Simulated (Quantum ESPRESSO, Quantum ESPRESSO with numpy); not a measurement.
## Li2O: electron mobility, acoustic against temperature, fitted and tested on a withheld row

System: Li2O, 2 Li and 1 O in the cell, space group Fm-3m. Cell as run: a = 3.260, b = 3.260, c = 3.260 Å, angles 60.0, 60.0, 60.0°, 3 atoms. From the study “What limits the mobility in Li2O”.

Method: DFT PBE, scalar-relativistic, plane waves, PseudoDojo norm-conserving pseudopotentials, table sr-pbe-0.4.1-standard (Quantum ESPRESSO 7.5). Settings shared by all rows: cutoff 84 Ry, fixed occupations. The continuum model cannot tell whether a carrier traps itself on a few atoms, as holes do in many halides and oxides. Two models stand side by side: the polaron model dresses the carrier and counts polar modes alone, while the relaxation-time model keeps the bare mass and adds acoustic and impurity scattering, so their mobilities need not agree. Hellwarth's formula also reads low where kT is well under the phonon energy, by about 3kT/2ħω. These are closed-form models on parabolic, isotropic bands, good for trends.

Models at n = N_ionised = 1e16 cm^-3; no intervalley or optical deformation scattering.

Computed values, one withheld:

```csv
temperature (K),"electron mobility, acoustic (cm²/Vs)"
100,67500
150,36700
200,23900
300,13000
400,?
500,6040
700,3640
```

Q: Choose a law, fit it, and give the withheld electron mobility, acoustic (temperature = 400 K).

**Law.** Phonon-limited mobilities often follow a power of the temperature over a limited range, a straight line of ln μ against ln T. Only rows from 200 K up are used. In symbols, ln μ = c0 + c1 ln T, with electron mobility, acoustic in cm²/Vs.

**Fit.** Least squares on 4 rows: the means are 5.94195 for ln T and 9.11505 for ln μ; the sums about the means are Sxx = 0.916402 and Sxy = -1.37635. So c1 = Sxy/Sxx = -1.5019 and c0 = 9.11505 − c1 × 5.94195 = 18.039.

```csv
temperature (K),ln T,ln μ,computed,fit,computed − fit
200,5.2983,10.0816,23900,23896.4,3.6
300,5.7038,9.4727,13000,12996.9,3.1
500,6.2146,8.7062,6040,6034.8,5.2
700,6.5511,8.1997,3640,3640.6,-0.6
```

The exponent is c1 = -1.5, so μ goes as T^-1.5 over this range. This recovers the T^(−3/2) law that the deformation-potential formula has built in.

**Prediction.** At temperature = 400 K, ln T = 5.9915, the fit gives ln μ = 9.0404, so the law predicts 8436.9 cm²/Vs. The computed value is 8440 cm²/Vs, 3.1 above the prediction (under 0.1 % of it). The row lies between fitted rows, so this is an interpolation.

Wall times in the study that this comes from, which may hold more runs than are used here (PBE, Li2O, 3 atoms, cutoff 84 Ry), on shared hosts:

| program | run | k-mesh | dense mesh | hardware | runs | wall time |
| --- | --- | --- | --- | --- | --- | --- |
| Quantum ESPRESSO's pw.x | SCF | 6×6×6 | – | 4 MPI ranks of Intel Xeon 6975P-C (Granite Rapids) | 1 | 1.7 s |
| Quantum ESPRESSO's pw.x | SCF | 8×8×8 | – | 4 MPI ranks of Intel Xeon 6975P-C (Granite Rapids) | 5 | 2.2 to 3.6 s each |
| Quantum ESPRESSO's pw.x | states at fixed density | 22×22×22 | 22×22×22 | 4 MPI ranks of Intel Xeon 6975P-C (Granite Rapids) | 1 | 9.4 s |
| Quantum ESPRESSO's pw.x | bands at fixed density | – | – | 4 MPI ranks of Intel Xeon 6975P-C (Granite Rapids) | 7 | 1.3 to 5.1 s each |
| Quantum ESPRESSO's pw.x | relaxation of atoms | 8×8×8 | – | 4 MPI ranks of Intel Xeon 6975P-C (Granite Rapids) | 2 | 4.3 to 8.5 s each |
| Quantum ESPRESSO's ph.x | phonons by linear response | 8×8×8 | – | 4 MPI ranks of Intel Xeon 6975P-C (Granite Rapids) | 1 | 23 s |
| Quantum ESPRESSO's dynmat.x | zone-centre modes, IR and Raman | 8×8×8 | – | 1 thread of Intel Xeon 6975P-C (Granite Rapids) | 2 | 0.55 to 0.56 s each |

Each time is that of one step. Some steps read the files of earlier runs, which need not all be listed here.

[Launcher and loader lines and one remark on files are left out of these logs.]

[Logs are printed without paths, hosts, clocks, repeated set-up lines and the standing remarks that a program may print on its own settings, such as how far it seeks lower states.]

[Hosts, paths, dates, database ids (printed as entryN), source tags and the programs' standing remarks are cut or masked in the printed files.]
